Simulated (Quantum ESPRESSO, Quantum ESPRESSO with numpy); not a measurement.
# NaHO: Seebeck coefficient, 600 K against p-type doping, fitted and tested on a withheld row

System: NaHO, 1 Na, 1 H and 1 O in the cell, space group R3m. Cell as run: a = 3.283, b = 3.283, c = 3.283 Å, angles 69.8, 69.8, 69.8°, 3 atoms. From the study “Band extrema and thermoelectric coefficients of NaHO”.

Method: DFT PBEsol, scalar-relativistic, plane waves, GBRV ultrasoft pseudopotentials (Quantum ESPRESSO 7.5). Settings shared by all rows: cutoff 45 Ry. Semilocal functionals usually give gaps that are too small, and light masses that are too light along with them.

Mean of the diagonal.

Computed values, one withheld:

```
p-type doping (cm⁻³)  Seebeck coefficient, 600 K (μV/K)
            1.000e17                                  ?
            1.000e18                              852.6
            3.000e18                              757.9
            1.000e19                              654.2
            3.000e19                              559.6
            1.000e20                              456.2
            3.000e20                              362.4
            1.000e21                              261.5
```

Choose a law, fit it, and give the withheld Seebeck coefficient, 600 K (p-type doping = 1.000e17 cm⁻³).

**Law.** For a non-degenerate semiconductor the Seebeck coefficient moves by (k/e) ln 10 = 198 μV/K for each decade of carriers, a straight line in log10 n. Only rows with |S| over 200 μV/K (a picked bound, near the onset of degeneracy) and past any maximum of |S| are used. In symbols, S = c0 + c1 log10 n, with Seebeck coefficient, 600 K in μV/K.

**Fit.** Least squares on 7 rows: the means are 19.4901 for log10 n and 557.771 for the value; the sums about the means are Sxx = 7.00091 and Sxy = -1381.3. So c1 = Sxy/Sxx = -197.303 and c0 = 557.771 − c1 × 19.4901 = 4403.24.

```
p-type doping (cm⁻³)  log10 n  computed     fit  computed − fit
            1.000e18       18     852.6  851.79            0.81
            3.000e18   18.477     757.9  757.67            0.23
            1.000e19       19     654.2  654.48           -0.28
            3.000e19   19.477     559.6  560.37           -0.77
            1.000e20       20     456.2  457.18           -0.98
            3.000e20   20.477     362.4  363.07           -0.67
            1.000e21       21     261.5  259.88            1.62
```

The slope is -197 μV/K a decade, 99 % of the non-degenerate 198.

**Prediction.** At p-type doping = 1.000e17 cm⁻³, log10 n = 17, so the law predicts 1049.09 μV/K. The computed value is 1051.0 μV/K, 1.91 above the prediction (0.2 % of it). The row lies beyond the fitted rows, so this is an extrapolation. The miss is 2.2 times the rms residual of the fit, 0.88.

Wall times in the study that this comes from, which may hold more runs than are used here (Quantum ESPRESSO's pw.x, PBEsol, NaHO, 3 atoms, cutoff 45 Ry), all on 4 MPI ranks of AMD EPYC 9R45 (Zen 5), shared host:

| run | k-mesh | dense mesh | runs | wall time |
| --- | --- | --- | --- | --- |
| SCF | 6×6×6 | – | 1 | 2.2 s |
| cell relaxation | 9×9×9 | – | 1 | 32 s |
| SCF | 9×9×9 | – | 1 | 3.2 s |
| states at fixed density | 12×12×12 | 12×12×12 | 1 | 4.1 s |
| bands at fixed density | – | – | 2 | 2.3 to 2.5 s each |

Each time is that of one step. Some steps read the files of earlier runs, which need not all be listed here.

[Launcher and loader lines and one remark on files are left out of these logs.]

[Logs are printed without paths, hosts, clocks, repeated set-up lines and the standing remarks that a program may print on its own settings, such as how far it seeks lower states.]

[Hosts, paths, dates, database ids (printed as entryN), source tags and the programs' standing remarks are cut or masked in the printed files.]
